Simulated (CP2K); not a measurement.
## Near-edge X-ray absorption of carbon dioxide by TDDFT

Where do the core excitations of carbon dioxide lie (O K edge), and which settings decide that? Measured (photoion yield, calibrated to He-like N K-epsilon, reported in A new benchmark of soft X-ray transition energies of Ne, CO2, and SF6: paving a pathway towards ppm accuracy, pmc:8888507, 2022): O 1s → π* at 535.334 eV.

Method: linear-response TDDFT with core-valence separation, all-electron GAPW, in CP2K 2026.2.

Report form: the programs' logs are mostly left out.

### 1. Set-up

Bond lengths: O1–C2 1.405 Å, C2–O3 1.405 Å. Angles: O1–C2–O3 180.0°.

### 2. Geometry

The start structure is a rough guess, built from the bonding pattern.

Contents of run.inp:

```
&GLOBAL
  PROJECT mol
  RUN_TYPE GEO_OPT
  PRINT_LEVEL LOW
&END GLOBAL
&MOTION
  &GEO_OPT
    OPTIMIZER BFGS
    MAX_ITER 60
    MAX_FORCE 6.0E-4
    MAX_DR 6.0E-3
    RMS_DR 3.0E-3
  &END GEO_OPT
&END MOTION
&FORCE_EVAL
  &DFT
    BASIS_SET_FILE_NAME BASIS_MOLOPT_UZH
    POTENTIAL_FILE_NAME POTENTIAL_UZH
    CHARGE 0
    &MGRID
      CUTOFF 320
      REL_CUTOFF 40
    &END MGRID
    &SCF
      EPS_SCF 1.0E-6
      MAX_SCF 60
    &END SCF
    &XC
      &XC_FUNCTIONAL PBE
      &END XC_FUNCTIONAL
    &END XC
  &END DFT
  &SUBSYS
    &CELL
      ABC 10 10 10
      PERIODIC XYZ
    &END CELL
    &TOPOLOGY
      &CENTER_COORDINATES
      &END CENTER_COORDINATES
    &END TOPOLOGY
    &COORD
      O    -1.403000    0.075500    0.000000
      C    -0.000000    0.000000    0.000000
      O     1.403000   -0.075500    0.000000
    &END COORD
    &KIND O
      BASIS_SET TZV2P-MOLOPT-PBE-GTH-q6
      POTENTIAL GTH-PBE-q6
    &END KIND
    &KIND C
      BASIS_SET TZV2P-MOLOPT-PBE-GTH-q4
      POTENTIAL GTH-PBE-q4
    &END KIND
  &END SUBSYS
&END FORCE_EVAL
```

Started as:

```
$ OMP_NUM_THREADS=2 cp2k.psmp -i run.inp -o run.out
```

Elapsed: 44 s, on 2 threads of Arm Neoverse V1, shared host; peak memory 0.59 GiB.

The optimisation converged. Bond lengths (Å): O1–C2 1.179, C2–O3 1.179.

### 3. O K edge, PBEh(45%), aug-cc-pVTZ

One atom of each bonding pattern is excited: O1 (bonded to C), counted 2 times.

Contents of run.inp:

```
&GLOBAL
  PROJECT mol
  RUN_TYPE ENERGY
  PRINT_LEVEL LOW
&END GLOBAL
&FORCE_EVAL
  &DFT
    BASIS_SET_FILE_NAME EMSL_BASIS_SETS
    POTENTIAL_FILE_NAME POTENTIAL
    AUTO_BASIS RI_XAS MEDIUM
    CHARGE 0
    &MGRID
      CUTOFF 300
      REL_CUTOFF 50
      NGRIDS 5
    &END MGRID
    &QS
      METHOD GAPW
    &END QS
    &POISSON
      PERIODIC NONE
      PSOLVER WAVELET
    &END POISSON
    &SCF
      SCF_GUESS ATOMIC
      EPS_SCF 1.0E-07
      MAX_SCF 60
    &END SCF
    &XC
      &XC_FUNCTIONAL
        &HYB_GGA_XC_PBEH
          _BETA 0.45
        &END HYB_GGA_XC_PBEH
      &END XC_FUNCTIONAL
      &HF
        FRACTION 0.45
        &MEMORY
          MAX_MEMORY 3600
        &END MEMORY
      &END HF
    &END XC
    &XAS_TDP
      &DONOR_STATES
        DEFINE_EXCITED BY_INDEX
        ATOM_LIST 1
        STATE_TYPES 1s
        N_SEARCH 3
        LOCALIZE
      &END DONOR_STATES
      TAMM_DANCOFF T
      N_EXCITED 30
      GRID O 150 200
      &KERNEL
        RI_REGION 3
        &XC_FUNCTIONAL
          &HYB_GGA_XC_PBEH
            _BETA 0.45
          &END HYB_GGA_XC_PBEH
        &END XC_FUNCTIONAL
        &EXACT_EXCHANGE
          FRACTION 0.45
        &END EXACT_EXCHANGE
      &END KERNEL
    &END XAS_TDP
    &LOCALIZE
    &END LOCALIZE
  &END DFT
  &SUBSYS
    &CELL
      ABC 11 11 11
      PERIODIC NONE
    &END CELL
    &TOPOLOGY
      &CENTER_COORDINATES
      &END CENTER_COORDINATES
    &END TOPOLOGY
    &COORD
      O    -1.175469    0.090756    0.000000
      C    -0.000000    0.000005   -0.000000
      O     1.175469   -0.090761    0.000000
    &END COORD
    &KIND O
      BASIS_SET aug-cc-pVTZ
      POTENTIAL ALL
    &END KIND
    &KIND C
      BASIS_SET aug-cc-pVTZ
      POTENTIAL ALL
    &END KIND
  &END SUBSYS
&END FORCE_EVAL
```

Wall time 30 s (2 threads); peak memory 1.4 GiB.

138 basis functions. The leading line of an atom is its first one with 35 % of the strongest within 2.5 eV of its lowest line over the strength cut. The first lines with a strength over 0.0015, states within 0.01 eV together:

| atom | energy (eV) | states | strength, one atom |
| --- | --- | --- | --- |
| O1 (bonded to C), 2 alike | 530.55 | 2 | 0.0724 |
|  | 531.84 | 1 | 0.0128 |
|  | 534.51 | 1 | 0.0102 |
|  | 535.53 | 1 | 0.0094 |
|  | 536.69 | 3 | 0.0050 |
|  | 538.58 | 2 | 0.0048 |
|  | 539.00 | 1 | 0.0106 |

On this uncorrected scale the thresholds (GW2X ionisation energy less its shift, from the run below) lie at O1 535.2 eV; lines above them are discretised continuum.

Broadened with Gaussians of full width 0.5 eV, alike atoms added (oscillator strength per eV; rows of zeros left out):

| E (eV) | sum |
| --- | --- |
| 530.00 | 0.010 |
| 530.25 | 0.100 |
| 530.50 | 0.265 |
| 530.75 | 0.175 |
| 531.00 | 0.029 |
| 531.25 | 0.002 |
| 531.50 | 0.013 |
| 531.75 | 0.044 |
| 532.00 | 0.037 |
| 532.25 | 0.008 |
| 534.00 | 0.002 |
| 534.25 | 0.019 |
| 534.50 | 0.043 |
| 534.75 | 0.025 |
| 535.00 | 0.005 |
| 535.25 | 0.015 |
| 535.50 | 0.035 |
| 535.75 | 0.021 |
| 536.00 | 0.003 |
| 536.25 | 0.002 |
| 536.50 | 0.013 |
| 536.75 | 0.018 |
| 537.00 | 0.007 |
| 537.25 | 0.001 |
| 538.25 | 0.005 |
| 538.50 | 0.020 |
| 538.75 | 0.034 |
| 539.00 | 0.043 |
| 539.25 | 0.020 |
| 539.50 | 0.003 |
| 539.75 | 0.001 |
| 540.00 | 0.010 |
| 540.25 | 0.022 |
| 540.50 | 0.013 |
| 540.75 | 0.002 |
| 542.50 | 0.001 |
| 542.75 | 0.001 |
| 543.00 | 0.001 |
| 543.25 | 0.002 |
| 543.50 | 0.023 |
| 543.75 | 0.055 |
| 544.00 | 0.034 |
| 544.25 | 0.006 |

### 4. GW2X correction, O K edge

Changed: GW2X switched on. The orbitals of the earlier run with this functional and basis are copied in, so most of the SCF is skipped.

Changes to run.inp since step 3:

```diff
@@ -24,3 +24,3 @@
     &SCF
-      SCF_GUESS ATOMIC
+      SCF_GUESS RESTART
       EPS_SCF 1.0E-07
@@ -63,2 +63,4 @@
       &END KERNEL
+      &GW2X
+      &END GW2X
     &END XAS_TDP
```

It took 14 s on 2 threads; peak memory 1.4 GiB; 23 s of CPU time.

The closing ENERGY line (-187.694 Ha) differs from the SCF total energy (-188.450 Ha); it is printed after the GW2X step and isn't used here.

Against PBEh(45%) in aug-cc-pVTZ, the leading line moves by +3.30 eV, to 533.85 eV.

| atom | GW2X shift (eV) | core ionisation energy (eV) | leading line (eV) | term value (eV) |
| --- | --- | --- | --- | --- |
| O1 | 3.30 | 538.50 | 533.85 | 4.65 |

### 5. Another functional, O K edge

Changed: functional from PBEh(45%) to BHandHLYP.

Changes to run.inp since step 3:

```diff
@@ -30,8 +30,7 @@
       &XC_FUNCTIONAL
-        &HYB_GGA_XC_PBEH
-          _BETA 0.45
-        &END HYB_GGA_XC_PBEH
+        &HYB_GGA_XC_BHANDHLYP
+        &END HYB_GGA_XC_BHANDHLYP
       &END XC_FUNCTIONAL
       &HF
-        FRACTION 0.45
+        FRACTION 0.5
         &MEMORY
@@ -55,8 +54,7 @@
         &XC_FUNCTIONAL
-          &HYB_GGA_XC_PBEH
-            _BETA 0.45
-          &END HYB_GGA_XC_PBEH
+          &HYB_GGA_XC_BHANDHLYP
+          &END HYB_GGA_XC_BHANDHLYP
         &END XC_FUNCTIONAL
         &EXACT_EXCHANGE
-          FRACTION 0.45
+          FRACTION 0.5
         &END EXACT_EXCHANGE
```

The job ended after 29 s (2 threads; peak memory 1.4 GiB).

Against PBEh(45%) in aug-cc-pVTZ, the leading line moves by +2.51 eV, to 533.06 eV; the strength of O1's goes from 0.0724 to 0.0770.

### 6. Another functional, O K edge

Changed: functional from PBEh(45%) to PBE.

Changes to run.inp since step 3:

```diff
@@ -30,12 +30,5 @@
       &XC_FUNCTIONAL
-        &HYB_GGA_XC_PBEH
-          _BETA 0.45
-        &END HYB_GGA_XC_PBEH
+        &PBE
+        &END PBE
       &END XC_FUNCTIONAL
-      &HF
-        FRACTION 0.45
-        &MEMORY
-          MAX_MEMORY 3600
-        &END MEMORY
-      &END HF
     &END XC
@@ -55,9 +48,5 @@
         &XC_FUNCTIONAL
-          &HYB_GGA_XC_PBEH
-            _BETA 0.45
-          &END HYB_GGA_XC_PBEH
+          &PBE
+          &END PBE
         &END XC_FUNCTIONAL
-        &EXACT_EXCHANGE
-          FRACTION 0.45
-        &END EXACT_EXCHANGE
       &END KERNEL
```

Run time: 20 s. Hardware: 2 threads; peak memory 0.94 GiB; 33 s of CPU time.

For O1 the rule picks another line of the list in the two runs, so no shift is given.

### 7. Another functional, O K edge

Changed: functional from PBEh(45%) to PBE0.

Changes to run.inp since step 3:

```diff
@@ -31,3 +31,2 @@
         &HYB_GGA_XC_PBEH
-          _BETA 0.45
         &END HYB_GGA_XC_PBEH
@@ -35,3 +34,3 @@
       &HF
-        FRACTION 0.45
+        FRACTION 0.25
         &MEMORY
@@ -56,3 +55,2 @@
           &HYB_GGA_XC_PBEH
-            _BETA 0.45
           &END HYB_GGA_XC_PBEH
@@ -60,3 +58,3 @@
         &EXACT_EXCHANGE
-          FRACTION 0.45
+          FRACTION 0.25
         &END EXACT_EXCHANGE
```

Elapsed: 31 s, on 2 threads; peak memory 1.4 GiB.

Against PBEh(45%) in aug-cc-pVTZ, the leading line moves by -8.01 eV, to 522.54 eV; the strength of O1's goes from 0.0724 to 0.0597. The next line of O1 over the strength cut lies 0.59 eV higher, against 1.29.

### 8. Another basis, O K edge

Changed: basis from aug-cc-pVTZ to aug-cc-pVDZ.

Changes to run.inp since step 3:

```diff
@@ -82,3 +82,3 @@
     &KIND O
-      BASIS_SET aug-cc-pVTZ
+      BASIS_SET aug-cc-pVDZ
       POTENTIAL ALL
@@ -86,3 +86,3 @@
     &KIND C
-      BASIS_SET aug-cc-pVTZ
+      BASIS_SET aug-cc-pVDZ
       POTENTIAL ALL
```

Elapsed: 20 s, on 2 threads; peak memory 1 GiB; 34 s of CPU time.

Against PBEh(45%) in aug-cc-pVTZ, the leading line moves by +0.36 eV, to 530.91 eV.

| atom | energy (eV) | states | strength, one atom |
| --- | --- | --- | --- |
| O1 (bonded to C), 2 alike | 530.91 | 2 | 0.0700 |
|  | 532.24 | 1 | 0.0126 |
|  | 535.03 | 1 | 0.0103 |
|  | 535.17 | 2 | 0.0016 |

### 9. Another basis, O K edge

Changed: basis from aug-cc-pVTZ to pc-2.

Changes to run.inp since step 3:

```diff
@@ -82,3 +82,3 @@
     &KIND O
-      BASIS_SET aug-cc-pVTZ
+      BASIS_SET pc-2
       POTENTIAL ALL
@@ -86,3 +86,3 @@
     &KIND C
-      BASIS_SET aug-cc-pVTZ
+      BASIS_SET pc-2
       POTENTIAL ALL
```

It took 20 s on 2 threads; peak memory 1.1 GiB.

Against PBEh(45%) in aug-cc-pVTZ, the leading line moves by -0.17 eV, to 530.38 eV. The next line of O1 over the strength cut lies 1.68 eV higher, against 1.29.

| atom | energy (eV) | states | strength, one atom |
| --- | --- | --- | --- |
| O1 (bonded to C), 2 alike | 530.38 | 2 | 0.0733 |
|  | 532.06 | 1 | 0.0194 |
|  | 536.66 | 1 | 0.0121 |
|  | 536.72 | 2 | 0.0037 |

### 10. Full TDDFT, O K edge

Changed: the Tamm–Dancoff approximation dropped. The orbitals of the earlier run with this functional and basis are copied in, so most of the SCF is skipped.

Changes to run.inp since step 3:

```diff
@@ -24,3 +24,3 @@
     &SCF
-      SCF_GUESS ATOMIC
+      SCF_GUESS RESTART
       EPS_SCF 1.0E-07
@@ -49,3 +49,3 @@
       &END DONOR_STATES
-      TAMM_DANCOFF T
+      TAMM_DANCOFF F
       N_EXCITED 30
```

Elapsed: 13 s, on 2 threads; peak memory 1.4 GiB; 22 s of CPU time.

Against PBEh(45%) in aug-cc-pVTZ, the leading lines stay where they were.

### 11. The O K edge level by level

| level | exact exchange (%) | O1 (eV) |
| --- | --- | --- |
| PBE | 0 | 512.35* |
| PBE0 | 25 | 522.54 |
| PBEh(45%) | 45 | 530.55 |
| BHandHLYP | 50 | 533.06 |
| PBEh(45%) + GW2X | 45 | 533.85 |

Leading lines; a star marks one with a weaker line over the strength cut below it.

### 12. Against the measurement, O K edge

Computed minus measured (eV); the lines are matched by atom and order, which is our assignment:

| level | O 1s → π*, 535.334 eV |
| --- | --- |
| PBE | -22.98 |
| PBE0 | -12.79 |
| PBEh(45%) | -4.78 |
| BHandHLYP | -2.27 |
| PBEh(45%) + GW2X | -1.48 |
| PBEh(45%), aug-cc-pVDZ | -4.42 |
| PBEh(45%), pc-2 | -4.95 |
| PBEh(45%), full TDDFT | -4.78 |

### 13. Summary of results

```yaml
o_1s_ionisation_energy_pbeh_45_gw2x: O1 538.50 eV
o_k_edge_leading_lines_pbeh_45_gw2x: O1 533.85 eV
```

What this shows: Against the measurement, PBEh(45%) + GW2X comes nearest (1.48 eV off). One molecule doesn't rank the functionals. Lines are vertical, at one geometry, with no vibrational structure. GW2X ionisation energies and lines can be off by 1 to 2 eV either way, and a good line position may hide errors that cancel. These values hold no scalar relativity, about 0.4 eV for O 1s. Rydberg lines, and the discretised continuum above threshold, depend on the basis and the box.

[Logs are printed without paths, hosts, clocks, repeated set-up lines and the standing remarks that a program may print on its own settings, such as how far it seeks lower states.]

[Hosts, paths, dates, database ids (printed as entryN), source tags and the programs' standing remarks are cut or masked in the printed files.]
